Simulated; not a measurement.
# V_O-V_Sr (0) in a 54-atom cell of SrO (Fm-3m), part 2 of 2

Wanted: the geometry of V_O-V_Sr at charge 0 in SrO (Fm-3m), and the states that it brings. We take a cell of 54 host atoms with 1 O and 1 Sr taken out.

Plane-wave PAW DFT, r2SCAN; relaxation and single points of a defect supercell.

So far: The structure; Relaxation, r2SCAN.

## (3) Levels and charges at this geometry

Level of this step: plane-wave PAW DFT, r2SCAN; single point of a neutral defect supercell on the structure relaxed with r2SCAN; PAW set soft_1.

The relaxed structure is kept and the sampling changed to a 2×2×2 shifted mesh. This run also reports how far each state near the gap is spread, and the spin density at the nuclei.

The sampling is now a 2×2×2 shifted mesh.

Contents of q0_M2.point/input.yaml:

```yaml
crystal:
  checkpoint: "../q0_M2.relax.run"
  host: checkpoint
basis:
  ecutwfc: 500
  xc_grid: 2
hamiltonian:
  xc: r2scan
  pseudopotentials: { kind: paw, paw: { folder: soft_1 } }
kpoints:
  mp_grid: { grid: [2, 2, 2], shift: [0.5, 0.5, 0.5] }
magnetization:
  spin_polarized: true
  initial_magnetization: 2
  spin_locking: { lock_magnetization: hard }
scf:
  occupations: { method: fermi_dirac, width: 0.01 }
  max_iter: 60
output:
  forces: true
  eigenvalues: true
  charged_corrections:
    epsilon: 3.86
    static_epsilon: 21.43
    defect_position: [0.583333, 0.583333, 0.416667]
  eigenstates: { localisation: true }
  populations: true
  efg: {}
  band_densities: [{ bands: [v1, v1] }, { bands: [c1, c1] }]
  write_density: true
  write_potential: true
  volumetric_format: npy
  elf: true
checkpoint:
  read: "../q0_M2.relax.run"
  write: "../q0_M2.point.run"
  compress: false
  write_wavefunctions: false
  write_every: 100000
```

On the command line:

```bash
dft run input.yaml --threads 4 --pin off --max-ram 15073MiB --backend cpu --events-out ev --progress --plain --runs-dir out
```

Numbers of over 12 decimals in the logs are rounded to 6 here.

The log of the run:

```text
[...]
crystal.checkpoint: the structure is that of <dir>, a `relax` run, at its step 5: its result, under r2scan at a charge of 0 e; 52 atoms read, 0 with a starting moment; crystal.structure_sha256 for this input is
Sr: output.efg is read without spin–orbit coupling, which moves field gradients at and beside such atoms by some per cent and up to a factor of two; PAW files take it under magnetization.noncollinear and magnetization.spin_orbit
[...]
Crystal: 52 atoms, lattice volume = 927.516 Å³
Basis set: ecut = 500 eV, 23505 PW (Γ), exchange–correlation on 160×160×160 points (8 copies of the dense FFT grid, shifted against one another)
Bands: 261, of which v1, the nominal top of the filled ones, is band 208 counted from 1 (207 counted from 0)
Symmetry: 1 space group operations
[...]
k-points: 4 of 8 (time reversal used)
[...]
Stability of the state it starts from, as read at its close in the collinear treatment: not read, because the mixer in use, unlike msr1, does not test its closes by its own steps (another_mixer); its run was given moments
Starting moments: Σ|m| = 2 μB on 52 of 52 sites; this step starts from the density that it was given
[...]
SCF iter  16: F=-107298.331834 eV  HF=-107298.331834 eV  |F-HF|=4.07e-10  |Δ(HF+E_count)|=  2.47e-10  Δρ=5.34e-7 (↑3.04e-7 ↓5.34e-7)  dr2=5.30e-9  dr2_τ=7.36e-11  dr2_m=3.95e-10  M=2.000 μB ∫|m|=2.190 μB  ethr=4.71e-12  ⟨swp⟩=7.1  Hψ=10295  notcnv=0
SCF 1 converged in 16 iterations: F = -107298.331834 eV  dr2 = 5.30e-9
[...]
this state was not tested for a lower state beside it, because the mixer in use, unlike msr1, does not test its closes by its own steps (another_mixer; see scf.mixing.algorithm and scf.lower_state_search)
SCF converged after 16 iterations
Magnetization: 2.0000 μB (209.0000 up, 207.0000 down)
Absolute magnetization: 2.1872 μB (∫|ρ↑−ρ↓|, with the PAW one-centre terms)
[...]
Per-site moments (μB) at R_I (Å): [(-5.2778436552496404e-5, 1.062783), (0.134531, 1.023314), (-4.2946918276708916e-5, 1.062668), [... 49 left out ...]
Free energy (F): -107298.331834 eV
[...]
Internal energy: -107298.329530 eV  (E = F + TS)
E sigma→0 (E₀):  -107298.330682 eV
Entropy (-TS):   -0.002304 eV (-0.044 meV/atom)
Fermi energy:    8.159130 (↑ 10.226732, ↓ 7.036506) eV
[...]
--- Forces (eV/Å), atoms counted from 1 ---
  atom   1  Sr     0.00648957     0.00602612    -0.01010853
  atom   2  O      0.00769956     0.00780426     0.02668881
  [... 22 atoms left out ...]
  atom  25  Sr    -0.01783593    -0.02070241     0.00278875
  [... 4 atoms left out ...]
  atom  30  Sr     0.00302138     0.02102134     0.01251452
  [... 1 atom left out ...]
  atom  32  Sr    -0.02012786    -0.00502647     0.00252587
  atom  33  O     -0.02033757     0.02346341    -0.00712824
  [... 1 atom left out ...]
  atom  35  O     -0.02261595     0.01973349    -0.00005256
  [... 2 atoms left out ...]
  atom  38  Sr    -0.02158907     0.02571650     0.00145556
  [... 3 atoms left out ...]
  atom  42  Sr     0.01996994     0.00349802     0.01139377
  [... 1 atom left out ...]
  atom  44  Sr    -0.00530990    -0.02018281     0.00142350
  atom  45  O      0.02552725    -0.02047723    -0.00812273
  [... 1 atom left out ...]
  atom  47  O      0.01999237    -0.02196044     0.00033631
  [... 5 atoms left out ...]
  max |Σ_I F_I| component: 7.76e-3 eV/Å
--- PAW observables at the nuclei: V_zz in 10²¹ V/m², potentials from the cell's mean, atoms counted from 1 ---
  [... 48 lines on atoms farther from the defect left out ...]
  atom  25  Sr V_zz =    +1.960521   η = 0.9032   by run symmetry: allowed
            electrostatic potential = -5510.710087 V   contact ρ = 414135.502801 e/Å³   contact ρ_s (e/Å³): all electrons -0.106658, valence -0.101004
  [... 8 lines on atoms farther from the defect left out ...]
  atom  30  Sr V_zz =    +6.414350   η = 0.2020   by run symmetry: allowed
[...]
atom  32  Sr V_zz =    +6.413338   η = 0.1905   by run symmetry: allowed
[...]
atom  33  O  V_zz =    +4.324289   η = 0.0332   by run symmetry: allowed
[...]
atom  35  O  V_zz =    +4.324211   η = 0.0307   by run symmetry: allowed
[...]
atom  38  Sr V_zz =    -2.001573   η = 0.9971   by run symmetry: allowed
[...]
atom  42  Sr V_zz =    +6.416760   η = 0.2034   by run symmetry: allowed
[...]
atom  44  Sr V_zz =    +6.413478   η = 0.1911   by run symmetry: allowed
[...]
atom  45  O  V_zz =    +4.325000   η = 0.0303   by run symmetry: allowed
[...]
atom  47  O  V_zz =    +4.322488   η = 0.0323   by run symmetry: allowed
[...]
--- Band table (eV; the first three rows and the last of 8) ---
[...]
[... further k-points left out ...]
--- Löwdin populations: 52 sites ---
  site symbol       q [e]    m [muB]
     0     Sr      8.3324     0.0007
     1      O      7.3201     0.1421
  [... 22 atoms left out ...]
    24     Sr      8.3238    -0.0017
  [... 4 atoms left out ...]
    29     Sr      8.3999     0.1015
  [... 1 atom left out ...]
    31     Sr      8.4002     0.1017
    32      O      7.2847     0.2002
  [... 1 atom left out ...]
    34      O      7.2848     0.2001
  [... 2 atoms left out ...]
    37     Sr      8.3237    -0.0012
  [... 3 atoms left out ...]
    41     Sr      8.4000     0.1016
  [... 1 atom left out ...]
    43     Sr      8.4002     0.1017
    44      O      7.2847     0.2002
  [... 1 atom left out ...]
    46      O      7.2848     0.2001
  [... 5 atoms left out ...]
  spilling = 0.018710 (of n_electrons = 416.000000)
--- Band densities, each state counted as filled ---
  window                                       electrons  max residual (eV)  cut levels
  bands: [v1, v1]                    1.000000 + 1.000000             3.3e-6           0
  bands: [c1, c1]                    1.000000 + 1.000000             4.3e-4           0
```

Run time: 5.8 min. Hardware: 4 threads of Arm Neoverse V2, shared host; peak memory 6.2 GiB.

Under r2SCAN at a 2×2×2 shifted mesh the largest force component on this structure is 0.05 eV/Å.

States next to the filling edge at the first k-point, on the run's own zero (eigenstates.tsv). The participation number counts the atoms that a state is spread over, of 52; bands count from 0.

| spin | band | energy (eV) | occupation | participation | largest share on | share |
| --- | --- | --- | --- | --- | --- | --- |
| down | 201 | 6.848 | 1.00 | 19.2 | O29 | 0.09 |
| down | 202 | 6.898 | 1.00 | 18.7 | O29 | 0.10 |
| down | 203 | 6.902 | 1.00 | 16.6 | O29 | 0.11 |
| down | 204 | 6.934 | 1.00 | 21.3 | O29 | 0.09 |
| down | 205 | 6.942 | 1.00 | 16.3 | O27 | 0.09 |
| down | 206 | 7.013 | 0.92 | 6.7 | O29 | 0.35 |
| down | 207 | 7.101 | 0.00 | 8.3 | O35 | 0.16 |
| down | 208 | 10.738 | 0.00 | 10.2 | Sr48 | 0.14 |
| down | 209 | 11.425 | 0.00 | 45.1 | Sr1 | 0.04 |
| down | 210 | 11.443 | 0.00 | 46.4 | Sr1 | 0.03 |
| down | 211 | 11.458 | 0.00 | 43.8 | Sr34 | 0.04 |
| up | 203 | 6.830 | 1.00 | 18.6 | O29 | 0.10 |
| up | 204 | 6.845 | 1.00 | 17.6 | O29 | 0.11 |
| up | 205 | 6.868 | 1.00 | 6.1 | O29 | 0.39 |
| up | 206 | 6.928 | 1.00 | 22.9 | O29 | 0.07 |
| up | 207 | 6.932 | 1.00 | 13.5 | O27 | 0.10 |
| up | 208 | 9.204 | 1.00 | 7.7 | Sr48 | 0.18 |
| up | 209 | 11.413 | 0.00 | 45.3 | Sr48 | 0.04 |
| up | 210 | 11.428 | 0.00 | 41.9 | Sr44 | 0.04 |
| up | 211 | 11.431 | 0.00 | 46.6 | Sr51 | 0.03 |
| up | 212 | 11.863 | 0.00 | 39.8 | Sr48 | 0.06 |
| up | 213 | 11.882 | 0.00 | 36.0 | Sr48 | 0.09 |

Löwdin populations of the atoms near the centre, and their excess over far atoms of the same element, which can also hold differences between inequivalent host sites (the log counts sites from 0):

| atom | distance from the centre (Å) | electrons | excess |
| --- | --- | --- | --- |
| Sr42 | 2.96 | 8.400 | 0.069 |
| Sr30 | 2.97 | 8.400 | 0.069 |
| Sr44 | 2.97 | 8.400 | 0.069 |
| Sr32 | 2.97 | 8.400 | 0.069 |
| O45 | 3.07 | 7.285 | -0.082 |
| O33 | 3.07 | 7.285 | -0.082 |
| O47 | 3.08 | 7.285 | -0.082 |
| O35 | 3.08 | 7.285 | -0.082 |

The largest moments in the atoms' spheres: O45 0.18, O33 0.18, O35 0.18, O47 0.18, O2 0.13, O43 0.03 μB.

Isotropic hyperfine couplings from the contact spin densities (Fermi contact term with core polarisation, no dipolar part), the largest:

| atom | isotope | distance from the centre (Å) | contact spin density (e/Å³) | A (MHz) |
| --- | --- | --- | --- | --- |
| Sr48 | 87Sr | 3.93 | 2.34 | -33.6 |
| Sr32 | 87Sr | 2.97 | 1.70 | -24.5 |
| Sr44 | 87Sr | 2.97 | 1.70 | -24.5 |
| Sr42 | 87Sr | 2.96 | 1.70 | -24.4 |
| Sr30 | 87Sr | 2.97 | 1.69 | -24.4 |
| O45 | 17O | 3.07 | 0.198 | -8.9 |
| O33 | 17O | 3.07 | 0.198 | -8.9 |
| O35 | 17O | 3.08 | 0.198 | -8.9 |
| O47 | 17O | 3.08 | 0.198 | -8.9 |
| O2 | 17O | 6.41 | 0.191 | -8.6 |

Spin density in the ac plane at fractional y = 0.583, through the centre.

Values in units of 1e-2 e/Å³, 13 rows by 16 columns, each cell a mean:
```
 0.0  0.0  0.0  0.0  0.0  0.0  0.2  0.1  0.0  0.0  0.0  0.0  0.0  0.0  0.0  0.0
 0.0  0.0  0.0  0.0  0.0  0.0  0.0  0.0  0.0  0.0  0.0  0.0  0.0  0.0  0.0  0.0
 0.0  0.0  0.0  0.0 -0.1 -0.1 -0.1  0.0  0.0  0.0  0.0  0.0  0.0  0.0  0.0  0.0
 0.0  0.0  0.0  0.0  0.0  0.7  0.5  0.0  0.0  0.0  0.0  0.0  0.0  0.0  0.0  0.0
 0.0  0.0  0.0  0.0  0.0  0.6  1.0  0.2  0.0  0.0  0.0  0.0  0.0  0.0  0.0  0.0
 0.0  0.0  0.0  0.0  0.0  0.0  0.1  0.1  0.2  0.4  0.3  0.0  0.0  0.0  0.0  0.0
 0.0  0.0  0.0  0.0  0.0  0.0  0.0  0.1  0.5  1.2  1.7  1.1  0.2  0.1  0.0  0.0
 0.1  0.0  0.0  0.0  0.0  0.8  0.5  0.1  0.6  1.7  3.1  3.8  2.2  0.4  0.0  0.0
 0.1  0.1  0.0  0.0 -0.1  0.4  1.1  0.2  0.3  1.2  2.9  4.6  4.3  2.1  0.4  0.0
 0.0  0.0  0.0  0.0  0.0 -0.1  0.0  0.0  0.0  0.4  1.3  2.7  3.3  2.3  0.8  0.1
 0.0  0.0  0.0  0.0  0.0  0.0  0.0  0.0  0.0  0.0  0.2  0.4  0.5  0.5  0.3  0.1
 0.0  0.0  0.0  0.0  0.0  0.0  0.0  0.0  0.0  0.0  0.0  0.0  0.1  0.1  0.0  0.0
 0.1  0.0  0.0  0.0  0.0  0.2  0.4  0.0  0.0  0.0  0.0  0.0  0.0  0.0  0.0  0.0
```
Columns run along a (10.9 Å), rows up along c (10.9 Å).

ELF in the ac plane at fractional y = 0.583, through the centre. It is the smooth field of the valence electrons, not physical close to the nuclei.

Ten even steps from '_' (0.01) to '@' (0.95), each cell a mean:
```
++****++--________::==******==..______..==++****==::______..--
..........____________........____________........____________
____::--::..____________::----..____________::====--..________
__..**%%%%**--____..__..++%%%%##==__________==%%%%%%**..______
::..==%%%%%%**::..--::..--%%%%%%##::__::--....**%%%%%%==....--
**--..==%%%%##--..==**==..--##%%%%==..--**++::::**%%%%++..::**
%%##++..::++**::__==####++..::++**--__==##%%##--..--++--..::**
%%%%##++..__..____::++##**==..________--##%%%%##==..______::**
++****++--..______..--++++++::________..==++****==::______..--
..........____________::----::..__________........____________
__..--====::________________________________..------..________
__..**%%%%##==____________________......____--##%%%%**..______
::__--%%%%%%##::__..::..________..--**++--..::**%%%%%%==__..--
**--..--##%%##--__::====--..____..++%%@@%%**::--**####==..::**
%%##++....====....==****++--..____--##@@@@@@##--::----::__--##
%%%%##++..______..==####**++::____..==##@@@@@@##==..______::**
++****++--________--++++++--::______..--==++****++--..____..--
........____________........______________....::::....________
__..--==--..__________..--====--..__________::====::__________
__::##%%%%##--________..++%%%%%%++..________--##%%##==________
::..++%%%%%%**..__--::..::##%%%%%%--__::--....**%%%%##--__::--
**--..==##%%##::..++**++..::**%%##==..--****::..++%%%%==..--**
%%##==..::====....++##%%**::..--==::__==##%%##--..--++--..::##
%%%%##++..______..==##%%%%**::________--##%%%%##--________::**
```
Columns run along a (10.9 Å), rows up along c (10.9 Å).

Valence density in the ac plane at fractional y = 0.583, through the centre. It is the smooth field of the valence electrons, not physical close to the nuclei.

Values in e/Å³, 13 rows by 16 columns, each cell a mean:
```
0.2 0.3 0.1 0.0 0.0 0.2 0.3 0.2 0.0 0.0 0.1 0.3 0.2 0.1 0.0 0.1
0.1 0.4 0.4 0.1 0.0 0.1 0.4 0.5 0.2 0.0 0.0 0.2 0.6 0.3 0.1 0.0
0.2 0.6 1.3 0.6 0.2 0.2 0.4 1.3 0.8 0.2 0.2 0.2 1.0 1.2 0.3 0.2
0.7 0.3 0.4 0.4 0.2 0.4 0.3 0.3 0.5 0.2 0.5 0.6 0.3 0.4 0.3 0.3
0.5 0.4 0.1 0.1 0.1 0.1 0.2 0.1 0.0 0.1 0.2 0.5 0.3 0.1 0.0 0.1
0.1 0.3 0.3 0.1 0.0 0.0 0.0 0.0 0.0 0.0 0.0 0.2 0.3 0.2 0.0 0.0
0.1 0.6 1.2 0.5 0.1 0.0 0.0 0.0 0.0 0.0 0.0 0.2 0.8 0.8 0.2 0.1
0.4 0.3 0.7 0.5 0.2 0.2 0.1 0.0 0.0 0.0 0.0 0.1 0.3 0.5 0.3 0.3
0.7 0.4 0.1 0.1 0.1 0.4 0.3 0.1 0.0 0.0 0.0 0.1 0.1 0.1 0.1 0.2
0.2 0.3 0.1 0.0 0.0 0.1 0.2 0.2 0.0 0.0 0.0 0.1 0.1 0.1 0.0 0.0
0.1 0.7 0.9 0.2 0.1 0.1 0.5 1.0 0.4 0.1 0.1 0.2 0.6 0.4 0.1 0.1
0.3 0.5 1.1 0.6 0.2 0.3 0.3 0.9 0.8 0.2 0.3 0.3 0.6 0.9 0.3 0.3
0.8 0.4 0.2 0.2 0.2 0.6 0.6 0.2 0.2 0.1 0.5 0.7 0.3 0.2 0.2 0.3
```
Columns run along a (10.9 Å), rows up along c (10.9 Å).

From the caveats of place-levels on the r2SCAN run of this state at a 2×2×2 shifted mesh, each cut to its opening words:

- charge 0 (2 μB): its alignment with the host at atomic sites is doubtful: the cell is too small to show whether the defect's potential has decayed: take a larger one
- charge 0 (2 μB): the far atoms show a dipole or second moment of the defect's charge, for which the correction takes or leaves out 7.096 eV: further moments aren't read, and [...]
- charge 0 (2 μB): its moments are held at its close (magnetization.spin_locking), by a field of 1.108 eV a Bohr magneton, and its energy and levels are of the state that this [...]
- charge 0 (2 μB): flagged: stability check not made

## (4) Outcome

| Property | Result |
| --- | --- |
| charge | 0 |
| total moment | 2.00 μB, locked in the input |
| energy over the lowest state of this charge, uncorrected | 2.13 eV |
| energy gained in the first finished relaxation of this state as set up | 1.49 eV, from the randomly displaced start |
| largest displacement from the ideal sites | 0.23 Å |
| atoms nearest to the centre | Sr 2.96, Sr 2.97, Sr 2.97, Sr 2.97, O 3.07, O 3.07, O 3.08, O 3.08 Å |
| states at the filling edge | filled in part |
| largest moment in an atom's sphere | 0.18 μB on O45; 3 others come within a tenth of that |

What this shows: At charge 0 the cell relaxes by 1.49 eV from its start (a figure that depends in part on that start) in its first finished relaxation; after the last one (r2SCAN) atoms stand up to 0.23 Å from the ideal sites. place-levels (r2SCAN) holds charge 0 at 0 μB (lowest) and 2 μB (2.13 eV over the lowest), and puts (+1/0) at 0.09 eV and (0/−1) at 2.31 eV above the valence top, with a gap of 3.80 eV. Another run of this charge, with another spin or start, lies 2.13 eV lower under r2SCAN at a 2×2×2 shifted mesh, so this is not the ground state. The energy fell by 1.486 eV from the randomly displaced start; against the sites as typed, O45 ends farthest off, by 0.23 Å, once the mean shift is taken out. Under r2SCAN at a 2×2×2 shifted mesh, some levels at the filling edge are filled in part, under a smearing of 0.01 eV. Keep in mind: r2SCAN makes the gap too small and tends to spread out bound carriers.

[Logs are printed without paths, hosts, clocks, repeated set-up lines and the standing remarks that a program may print on its own settings, such as how far it seeks lower states.]

[Hosts, paths, dates, database ids (printed as entryN), source tags and the programs' standing remarks are cut or masked in the printed files.]

[A defect's name tells the site on which it was built; relaxed atoms can leave that site.]

[For some hosts the program warned that the k-mesh of the response run may be too coarse for force constants and the static dielectric constant; such warnings are not shown here.]
